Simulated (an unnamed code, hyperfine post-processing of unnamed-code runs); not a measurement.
**Hyperfine shifts in FeBiO3 from spin-polarised DFT**

Aim: the shifts that the unpaired electrons of Fe give to the NMR lines of 17O and 209Bi in FeBiO3 at 340 K.

Method: DFT, PBEsol+U, plane-wave PAW, default files (PAW set soft_2), collinear spin, scalar-relativistic, in the unnamed code.

In doubt: where a d or f shell is part filled, a hybrid can land on a higher state (unnamed code), so the values of those runs are not to be relied on.

## 1. Set-up

The structure is trigonal, space group R3m (No. 160). The conventional cell has a = 5.662 Å, b = 5.662 Å, c = 7.220 Å, α = 90.00°, β = 90.00°, γ = 120.00°. Bi has 3 O at 2.18 Å nearest. Nearest to Fe lie 6 O at 1.93 to 2.18 Å. Nearest to O lie 2 Fe at 1.93 to 2.18 Å and 1 Bi at 2.18 Å. O has 2 Fe at 1.93 to 2.18 Å and 1 Bi at 2.18 Å nearest. Farther neighbours and most contacts between anions are not listed.

Structure file:

```cif
data_structure
_symmetry_space_group_name_H-M 'R3m:H'
_symmetry_Int_Tables_number 160
_cell_length_a 5.6624
_cell_length_b 5.6624
_cell_length_c 7.2198
_cell_angle_alpha 90.000
_cell_angle_beta 90.000
_cell_angle_gamma 120.000
_cell_volume 200.47
loop_
_atom_site_label
_atom_site_type_symbol
_atom_site_symmetry_multiplicity
_atom_site_Wyckoff_symbol
_atom_site_fract_x
_atom_site_fract_y
_atom_site_fract_z
_atom_site_occupancy
Bi1 Bi 3 a 0.33333 0.66667 0.19917 1
Fe1 Fe 3 a 0.33333 0.66667 0.62556 1
O1 O 9 b 0.01829 0.50914 0.41193 1
```

The cell is a computed entry of the Materials Project; it need not be the form that is stable at ambient conditions. The run's cell holds 10 atoms, a multiple of the primitive cell, so that one ion can be reversed against another. The atoms were relaxed beforehand at this level of theory at fixed cell, with all moments parallel.

## 2. The ferromagnetic state

The hyperfine field is read from the state with all Fe moments parallel, which stands for the saturated paramagnet. A Hubbard U holds the open shell closer to the ion than the plain functional does, which changes how much spin reaches the ligands.

File input.yaml:

```yaml
crystal:
  lattice:
    - [5.66235938, 3.2691647, 4.813209]
    - [-2.83117969, 1.63458235, 2.4066045]
    - [0.0, -3.26916471, 2.4066045]
  atoms:
    - { symbol: Bi, position: [0.2662541402, 0.5325036968, 0.5325036968] }
    - { symbol: Bi, position: [0.7662541402, 0.5325036968, 0.5325036968] }
    - { symbol: Fe, position: [0.47944745, 0.9588923895, 0.9588923895], spin: 5.0 }
    - { symbol: Fe, position: [0.97944745, 0.9588923895, 0.9588923895], spin: 5.0 }
    - { symbol: O, position: [0.2151072193, 0.9027787531, 0.9027787531] }
    - { symbol: O, position: [0.7151072193, 0.9027787531, 0.9027787531] }
    - { symbol: O, position: [0.4513894302, 0.4302165228, 0.9027839777] }
    - { symbol: O, position: [0.9513894302, 0.4302165228, 0.9027839777] }
    - { symbol: O, position: [0.4513894302, 0.9027839777, 0.4302165228] }
    - { symbol: O, position: [0.9513894302, 0.9027839777, 0.4302165228] }
magnetization:
  spin_polarized: true
kpoints:
  mp_grid: { grid: [3, 5, 5] }
scf:
  lower_state_search: "off"
  occupations: { method: fermi_dirac, width: 0.02 }
hamiltonian:
  xc: pbesol
  hubbard: [{ species: Fe, l: d, u_eff: 3 }]
output:
  efg:
    contact_densities: true
    quadrupole_moments_barn: { Bi: -0.516, O: -0.02558 }
  forces: false
  write_density: true
  write_potential: true
  elf: true
  volumetric_format: npy
```

Run with:

```console
$ dft run input.yaml --threads 4 --pin off --max-ram 8192MiB --backend cpu --events-out ev --progress --plain --runs-dir out
```

Numbers of over 12 decimals in the logs are rounded to 6 here.

The program printed:

```text
[a pick of lines, long numbers rounded; other set-up, energy and force rows are left out]
Functional definition: PBEsol
Crystal: 10 atoms, lattice volume = 133.647 Å³
Basis set: ecut = 420 eV, 2593 PW (Γ)
Symmetry: 4 space group operations
Magnetic group: BNS 160.65 (UNI 1295), of the structure as read, at distance tolerance 5.1e-5 Å
k-points: 24 of 75 (time reversal used)
Functional: x = pbesol(κ = 0.804, μ = 0.123457), c = pbesol(β = 0.046)
SCF iter   1: F=—  HF=-36740.460493 eV  |F-HF|=—  |Δ(HF+E_count)|=         —  Δρ=7.03e-2 (↑2.72e-2 ↓7.03e-2)  dr2=7.43e0  dr2_m=1.71e0  M=9.954 μB ∫|m|=9.954 μB  β_m=0.30  ethr=3.10e-3  ⟨swp⟩=6.1  Hψ=11315  notcnv=0  defer=7
preconditioner: auto → Resta (q_TF=auto, 2.591 Å⁻¹)  ε∞=4.3  [insulator: Δε(μ)=0.063 eV  Ē_g=15.954 eV  σ=0.020 eV  W_gap=0.64  n_scr=38 (ndim 8)  ℏωp=29.1 eV  f_vac=0.000  D(μ)=2.01/eV (n_scr^D=8)  ε∞_Penn≈4.3]
SCF iter   2: F=—  HF=-36740.098962 eV  |F-HF|=—  |Δ(HF+E_count)|=   3.62e-1  Δρ=2.50e-2 (↑2.50e-2 ↓2.01e-2)  dr2=1.62e0  dr2_m=1.80e-1  M=10.000 μB ∫|m|=10.000 μB  β_m=0.30  ethr=3.10e-3  ⟨swp⟩=3.1  Hψ=6305  notcnv=0  defer=308
SCF iter   3: F=—  HF=-36740.248360 eV  |F-HF|=—  |Δ(HF+E_count)|=   1.49e-1  Δρ=1.78e-2 (↑1.64e-2 ↓1.78e-2)  dr2=6.82e-1  dr2_m=1.43e-1  M=10.000 μB ∫|m|=10.000 μB  β_m=0.30  ethr=1.65e-3  ⟨swp⟩=2.2  Hψ=3821  notcnv=0  defer=308
SCF iter   4: F=—  HF=-36740.377250 eV  |F-HF|=—  |Δ(HF+E_count)|=   1.29e-1  Δρ=1.04e-2 (↑7.72e-3 ↓1.04e-2)  dr2=8.27e-2  dr2_m=6.46e-2  M=10.000 μB ∫|m|=10.001 μB  β_m=1.00  ethr=6.96e-4  ⟨swp⟩=2.2  Hψ=5358  notcnv=0  defer=302
SCF iter   5: F=—  HF=-36740.488839 eV  |F-HF|=—  |Δ(HF+E_count)|=   1.12e-1  Δρ=2.18e-3 (↑2.18e-3 ↓2.11e-3)  dr2=1.64e-2  dr2_m=1.56e-3  M=10.000 μB ∫|m|=10.007 μB  β_m=1.00  ethr=8.44e-5  ⟨swp⟩=2.1  Hψ=5683  notcnv=0  defer=297
SCF iter   6: F=—  HF=-36740.498480 eV  |F-HF|=—  |Δ(HF+E_count)|=   9.64e-3  Δρ=1.27e-3 (↑1.27e-3 ↓1.24e-3)  dr2=3.68e-3  dr2_m=7.45e-4  M=10.000 μB ∫|m|=10.010 μB  β_m=0.30  ethr=1.67e-5  ⟨swp⟩=2.3  Hψ=4198  notcnv=0  defer=297
SCF iter   7: F=—  HF=-36740.507743 eV  |F-HF|=—  |Δ(HF+E_count)|=   9.26e-3  Δρ=1.39e-3 (↑7.08e-4 ↓1.39e-3)  dr2=1.41e-3  dr2_m=1.16e-3  M=10.000 μB ∫|m|=10.010 μB  β_m=0.30  ethr=3.75e-6  ⟨swp⟩=2.0  Hψ=5407  notcnv=0  defer=297
SCF iter   8: F=—  HF=-36740.512027 eV  |F-HF|=—  |Δ(HF+E_count)|=   4.28e-3  Δρ=8.83e-4 (↑7.12e-4 ↓8.83e-4)  dr2=2.55e-4  dr2_m=7.36e-4  M=10.000 μB ∫|m|=10.011 μB  β_m=0.30  ethr=1.44e-6  ⟨swp⟩=2.1  Hψ=4472  notcnv=0  defer=297
SCF iter   9: F=—  HF=-36740.514190 eV  |F-HF|=—  |Δ(HF+E_count)|=   2.16e-3  Δρ=6.89e-4 (↑6.89e-4 ↓5.42e-4)  dr2=3.03e-5  dr2_m=4.52e-4  M=10.000 μB ∫|m|=10.012 μB  β_m=0.30  ethr=2.60e-7  ⟨swp⟩=2.5  Hψ=5175  notcnv=0  defer=297
SCF iter  10: F=—  HF=-36740.515401 eV  |F-HF|=—  |Δ(HF+E_count)|=   1.21e-3  Δρ=6.66e-4 (↑4.75e-4 ↓6.66e-4)  dr2=6.63e-5  dr2_m=3.95e-4  M=10.000 μB ∫|m|=10.012 μB  β_m=0.30  ethr=3.10e-8  ⟨swp⟩=2.0  Hψ=5456  notcnv=0  defer=297
SCF iter  11: F=—  HF=-36740.516054 eV  |F-HF|=—  |Δ(HF+E_count)|=   6.53e-4  Δρ=5.01e-4 (↑4.30e-4 ↓5.01e-4)  dr2=1.94e-5  dr2_m=2.62e-4  M=10.000 μB ∫|m|=10.013 μB  β_m=0.65  ethr=3.10e-8  ⟨swp⟩=2.0  Hψ=5186  notcnv=0  defer=297
SCF iter  12: F=—  HF=-36740.516902 eV  |F-HF|=—  |Δ(HF+E_count)|=   8.48e-4  Δρ=3.46e-4 (↑4.86e-5 ↓3.46e-4)  dr2=1.48e-4  dr2_m=3.85e-5  M=10.000 μB ∫|m|=10.014 μB  β_m=0.61  ethr=1.98e-8  ⟨swp⟩=3.0  Hψ=5860  notcnv=0  defer=297
SCF iter  13: F=—  HF=-36740.516883 eV  |F-HF|=—  |Δ(HF+E_count)|=   1.89e-5  Δρ=9.44e-5 (↑9.44e-5 ↓5.93e-5)  dr2=3.63e-6  dr2_m=5.47e-6  M=10.000 μB ∫|m|=10.015 μB  β_m=0.76  ethr=1.98e-8  ⟨swp⟩=2.0  Hψ=5181  notcnv=0  defer=297
SCF iter  14: F=—  HF=-36740.516886 eV  |F-HF|=—  |Δ(HF+E_count)|=   2.96e-6  Δρ=1.62e-5 (↑1.55e-5 ↓1.62e-5)  dr2=2.19e-7  dr2_m=2.08e-7  M=10.000 μB ∫|m|=10.015 μB  β_m=0.88  ethr=3.71e-9  ⟨swp⟩=2.0  Hψ=5076  notcnv=0  defer=297
SCF iter  15: F=—  HF=-36740.516886 eV  |F-HF|=—  |Δ(HF+E_count)|=   1.93e-7  Δρ=6.59e-6 (↑6.59e-6 ↓5.11e-6)  dr2=1.23e-7  dr2_m=1.01e-8  M=10.000 μB ∫|m|=10.015 μB  β_m=0.86  ethr=1.02e-10  ⟨swp⟩=10.4  Hψ=11080  notcnv=0
SCF iter  16: F=-36740.516886 eV  HF=-36740.516886 eV  |F-HF|=4.03e-8  |Δ(HF+E_count)|=   8.76e-9  Δρ=3.58e-6 (↑2.75e-6 ↓3.58e-6)  dr2=4.38e-8  dr2_m=1.11e-9  M=10.000 μB ∫|m|=10.015 μB  ethr=1.02e-10  ⟨swp⟩=2.5  Hψ=5633  notcnv=0
SCF 1 converged in 16 iterations: F = -36740.516886 eV  dr2 = 4.38e-8
SCF converged after 16 iterations
Magnetization: 10.0000 μB (54.0000 up, 44.0000 down)
Absolute magnetization: 10.0151 μB (∫|ρ↑−ρ↓|, with the PAW one-centre terms)
Per-site moments (μB) at R_I (Å): [(0.00668293, 0.898655), (0.00668293, 0.898655), (3.824212, 0.795593), (3.824212, 0.795593), (0.212892, 0.795593), (0.212892, 0.795593), (0.212896, 0.795600), (0.212896, 0.795600), (0.212896, 0.795600), (0.212896, 0.795600)]
Free energy (F): -36740.516886 eV
Fermi energy:    10.784326 eV
--- PAW observables at the nuclei: V_zz in 10²¹ V/m², potentials from the cell's mean, atoms counted from 1 ---
  atom   1  Bi V_zz =   -54.703142   η = 0.0002   by run symmetry: allowed   C_q = +682.5215 MHz
            electrostatic potential = -17829.870601 V   contact ρ = 17884156.376412 e/Å³   contact ρ_s (e/Å³): all electrons +0.529552, valence +0.534390
  atom   2  Bi V_zz =   -54.703142   η = 0.0002   by run symmetry: allowed   C_q = +682.5215 MHz
            electrostatic potential = -17829.870601 V   contact ρ = 17884156.376412 e/Å³   contact ρ_s (e/Å³): all electrons +0.529552, valence +0.534390
  atom   3  Fe V_zz =    +4.407155   η = 0.0003   by run symmetry: allowed
            electrostatic potential = -3204.415957 V   contact ρ = 100343.785336 e/Å³   contact ρ_s (e/Å³): all electrons -3.249835, valence +7.208191
  atom   4  Fe V_zz =    +4.407155   η = 0.0003   by run symmetry: allowed
            electrostatic potential = -3204.415957 V   contact ρ = 100343.785336 e/Å³   contact ρ_s (e/Å³): all electrons -3.249835, valence +7.208191
  atom   5  O  V_zz =    -3.754474   η = 0.7773   by run symmetry: allowed   C_q = +2.3222 MHz
            electrostatic potential = -626.480021 V   contact ρ = 2144.974435 e/Å³   contact ρ_s (e/Å³): all electrons +1.172520, valence +1.532716
  atom   6  O  V_zz =    -3.754474   η = 0.7773   by run symmetry: allowed   C_q = +2.3222 MHz
            electrostatic potential = -626.480021 V   contact ρ = 2144.974435 e/Å³   contact ρ_s (e/Å³): all electrons +1.172520, valence +1.532716
  atom   7  O  V_zz =    -3.755110   η = 0.7768   by run symmetry: allowed   C_q = +2.3226 MHz
            electrostatic potential = -626.478655 V   contact ρ = 2144.974283 e/Å³   contact ρ_s (e/Å³): all electrons +1.172484, valence +1.532687
  atom   8  O  V_zz =    -3.755110   η = 0.7768   by run symmetry: allowed   C_q = +2.3226 MHz
            electrostatic potential = -626.478655 V   contact ρ = 2144.974283 e/Å³   contact ρ_s (e/Å³): all electrons +1.172484, valence +1.532687
  atom   9  O  V_zz =    -3.755110   η = 0.7768   by run symmetry: allowed   C_q = +2.3226 MHz
            electrostatic potential = -626.478655 V   contact ρ = 2144.974283 e/Å³   contact ρ_s (e/Å³): all electrons +1.172484, valence +1.532687
  atom  10  O  V_zz =    -3.755110   η = 0.7768   by run symmetry: allowed   C_q = +2.3226 MHz
            electrostatic potential = -626.478655 V   contact ρ = 2144.974283 e/Å³   contact ρ_s (e/Å³): all electrons +1.172484, valence +1.532687
--- Band table (eV; the first three rows and the last of 48) ---
  k-point 0 ↑: bands = ["-80.7625", "-80.7625", "-46.9564", "-46.9561", "-46.8169", "-46.8165", "-46.8164", "-46.8163", "-12.4405", "-12.4085", "-12.4084", "-12.4043", "-12.3135", "-12.3135", "-12.3105", "-12.2850", "-12.2477", "-12.2388", "-8.9696", "-8.4475", "-7.3147", "-7.0077", "-7.0076", "-6.9274", "0.4312", "1.0284", "2.9904", "3.5561", "3.5812", "3.5823", "3.9563", "3.9564", "4.0084", "4.6513", "4.6514", "4.6 [...]
  k-point 1 ↑: bands = ["-80.7625", "-80.7625", "-46.9565", "-46.9562", "-46.8170", "-46.8166", "-46.8164", "-46.8164", "-12.4475", "-12.4196", "-12.4122", "-12.4061", "-12.3125", "-12.3043", "-12.3039", "-12.2783", "-12.2518", "-12.2422", "-8.8195", "-8.3166", "-7.2649", "-7.0818", "-6.9800", "-6.9614", "0.2628", "0.7807", "2.9223", "3.4181", "3.4237", "3.6068", "3.8003", "3.8422", "3.9367", "4.2925", "4.3166", "4.6 [...]
  k-point 2 ↑: bands = ["-80.7626", "-80.7625", "-46.9566", "-46.9564", "-46.8171", "-46.8168", "-46.8165", "-46.8164", "-12.4655", "-12.4375", "-12.4189", "-12.4044", "-12.3108", "-12.2976", "-12.2879", "-12.2634", "-12.2574", "-12.2470", "-8.5137", "-8.0597", "-7.2684", "-7.1787", "-7.0637", "-6.9351", "0.0186", "0.4734", "2.8525", "2.9819", "3.0646", "3.5887", "3.6023", "3.6093", "3.8798", "4.0257", "4.0301", "4.6 [...]
  k-point 23 ↓: bands = ["-75.8759", "-75.8759", "-42.1460", "-42.1458", "-42.0576", "-42.0572", "-42.0572", "-42.0572", "-12.4203", "-12.4075", "-12.4064", "-12.4024", "-12.2950", "-12.2890", "-12.2864", "-12.2741", "-12.2460", "-12.2381", "-8.1967", "-8.0156", "-6.6586", "-6.5820", "-6.5356", "-6.4844", "0.4168", "0.6981", "4.9626", "5.0379", "5.6833", "5.7587", "5.8264", "5.9676", "6.6916", "6.8004", "6.9135", "7. [...]
Occupation matrices written to <dir>
```

It took 21 s on 4 threads of Arm Neoverse V2, shared host; peak memory 0.75 GiB; 78 s of CPU time.

The cell holds 10.00 μB on 2 Fe, so S = 2.50. The contact field is B = (2μ₀/3) μB ρ_s, 7.769 T for 1 e/Å³, and A_iso = γB/(2πS) sums over all ions. The valence part leaves out the polarisation of the shells that the files keep in the core (H has none; for Li and Na most or all inner electrons count as valence):

```tsv
site	atom	atoms in cell	links to Fe	field (T)	valence part (T)	A_iso (MHz)
O	5	6	bonded to 2 Fe at 1.93 to 2.18 Å	9.11	11.9	-21.0
Bi	1	2	4 Fe through links of 90° (3) and 109° (3)	4.11	4.15	11.5
```

Spin density in the ac plane at fractional y = 0.903, with atoms of O within 0.2 Å of it.

Ten even steps from '0' (0.0 e/Å³) to '9' (5.6 e/Å³), each cell a mean:
```
71000000016940000000039
20000000002310000000012
00000000000000000000000
00000000000000000000000
00000000000000000000000
00000000000000000000000
00000000000000000000000
00000000000000000000000
00000000000000000000000
10000000001100000000001
51000000015730000000027
```
Columns run along a (8.1 Å), rows up along c (4.1 Å). Atoms in or near the plane, at fractional coordinates: O at (0.22, 0.90), O at (0.72, 0.90), O at (0.45, 0.43), O at (0.95, 0.43).

## 3. Spin flips

Above the ordering point the moments are not free: their couplings set the Weiss constant, which scales every shift. Reversing one ion measures these couplings, and shows at once how much of each shift that ion sends.

Edit input.yaml of step 2 so:

```diff
@@ -8,4 +8,4 @@
     - { symbol: Bi, position: [0.7662541402, 0.5325036968, 0.5325036968] }
-    - { symbol: Fe, position: [0.47944745, 0.9588923895, 0.9588923895], spin: 5.0 }
-    - { symbol: Fe, position: [0.97944745, 0.9588923895, 0.9588923895], spin: 5.0 }
+    - { symbol: Fe, position: [0.47944745, 0.9588923895, 0.9588923895], spin: -3.8 }
+    - { symbol: Fe, position: [0.97944745, 0.9588923895, 0.9588923895], spin: 3.8 }
     - { symbol: O, position: [0.2151072193, 0.9027787531, 0.9027787531] }
@@ -31,5 +31 @@
   forces: false
-  write_density: true
-  write_potential: true
-  elf: true
-  volumetric_format: npy
```

The program printed:

```text
[a pick of lines, long numbers rounded; other set-up, energy and force rows are left out]
[...]
atom   1  Bi V_zz =   -54.976660   η = 0.0030   by run symmetry: allowed   C_q = +685.9341 MHz
[...]
atom   2  Bi V_zz =   -54.976660   η = 0.0030   by run symmetry: allowed   C_q = +685.9341 MHz
[...]
atom   3  Fe V_zz =    +4.179671   η = 0.1740   by run symmetry: allowed
[...]
atom   4  Fe V_zz =    +4.179671   η = 0.1740   by run symmetry: allowed
[...]
atom   5  O  V_zz =    -4.425049   η = 0.2469   by run symmetry: allowed   C_q = +2.7370 MHz
[...]
atom   6  O  V_zz =    -4.425049   η = 0.2469   by run symmetry: allowed   C_q = +2.7370 MHz
[...]
atom   7  O  V_zz =    -3.888914   η = 0.6729   by run symmetry: allowed   C_q = +2.4054 MHz
[...]
atom   8  O  V_zz =    -3.888914   η = 0.6729   by run symmetry: allowed   C_q = +2.4054 MHz
[...]
atom   9  O  V_zz =    -3.888914   η = 0.6729   by run symmetry: allowed   C_q = +2.4054 MHz
[...]
atom  10  O  V_zz =    -3.888914   η = 0.6729   by run symmetry: allowed   C_q = +2.4054 MHz
[...]
Occupation matrices written to <dir>
```

Run time: 11 s. Hardware: 4 threads; peak memory 0.72 GiB.

The parallel state has -36740.5169 eV at zero smearing. Each flip reverses one ion with all its periodic images. It gives an energy and, by half the change of the contact field, the share of that set of ions in each shift at 340 K (ppm; atoms of one site can get unlike shares):

```tsv
atom reversed	energy (eV)	change (meV)	O	Bi
Fe3	-36740.7418	-224.9	1750 / 20100 / 21800 / 40200	8870 / 10100
```

In mean-field theory Θ = ΔE (S + 1) / (6 S k_B): Θ = -609 K. Couplings between an ion and its own images are missing, and in this cell images lie no farther than 1.2 times the shortest distance between magnetic ions, so couplings that may matter are lost and this Θ is not relied on. Θ = 0 is used for the shifts.

## 4. Other levels of theory

Spin transfer to the ligands hangs on how far the functional delocalises the open shell, so other levels show how much the fields depend on it.

Contact fields (T) with all moments parallel; times on 4 threads of Arm Neoverse V2, shared host. B3LYP ran on a 2×4×4 mesh, against 3×5×5 for the first row.

```tsv
level	moment (μB)	time	O	Bi
PBEsol +U Fe 3 eV	10.00	21 s	9.11	4.11
PBEsol (gap closed)	8.76	16 s	9.50	5.91
B3LYP (in doubt)	10.00	98 s	10.4	-4.92
```

## 5. Shifts at temperature

The shift is δ = B · g μB (S + 1) / (3 k_B (T − Θ)) with g = 2; at 340 K and Θ = 0 K one tesla gives 4610 ppm. The anisotropy is a sum over point dipoles on the Fe ions, scaled alike; on atoms bound to Fe, spin in their own p shell adds an anisotropy that this leaves out.

```tsv
site	nucleus	δ_iso (ppm)	with the calculated Θ	reduced anisotropy (ppm)	asymmetry
O	17O	42000	15000	9090	0.04
Bi	209Bi	19000	6800	82	0.00
```

The reduced anisotropy is δ_zz − δ_iso, with zz the principal value farthest from δ_iso. The Weiss constant adds its own doubt: exchange couplings from semilocal functionals with a U can miss even their sign, and a Θ lower by 100 K would lower every shift by 23 %.

## 6. What came out

```json
{
 "spin of Fe": "2.50",
 "Weiss constant, mean field (rough, not used)": "-609 K",
 "17O contact shift at 340 K, Θ = 0 K": "42000 ppm",
 "209Bi contact shift at 340 K, Θ = 0 K": "19000 ppm"
}
```

In words: At 340 K the Fe moments shift 17O on O by 42000 ppm and 209Bi on Bi by 19000 ppm, scaled with a pure Curie law. No measured Weiss constant is at hand, and the one from single flips is too rough to scale with, so the shifts are given for a pure Curie law; the couplings found are strong, so their size is uncertain by a factor of two or more. The flip reverses only 2 of the 6 nearest couplings; if all are alike and farther ones are small, Θ would be near -1827 K, and at 340 K every shift would be 0.16 times the value at Θ = 0. The calculated Θ of -609 K would multiply them by 0.36. Some levels end with another total moment, so their fields belong to another state. 2 further runs of this session (trial settings, or flips that did not finish) are not shown. All this holds only well above the ordering temperature and the strongest exchange, neither of which is computed. The orbital (chemical) shift and the pseudocontact shift from g anisotropy are not included. Couplings this strong may order the moments above this temperature, where no paramagnetic shift is seen. For anions bound to the magnetic ion the point-dipole anisotropy lacks the spin in their own p orbitals, and their lines are broad and relax fast. On O total and valence fields differ by over a quarter of the total (by up to 0.31 times the total); that core part hangs on the functional and on the program's treatment of the cores, and where it exceeds the total neither size nor sign of the shift is settled. The dipole sum is for a spherical crystallite; bulk susceptibility, which broadens real lines, and quadrupolar couplings are left out.

[Logs are printed without paths, hosts, clocks, repeated set-up lines and the standing remarks that a program may print on its own settings, such as how far it seeks lower states.]

[Hosts, paths, dates, database ids (printed as entryN), source tags and the programs' standing remarks are cut or masked in the printed files.]
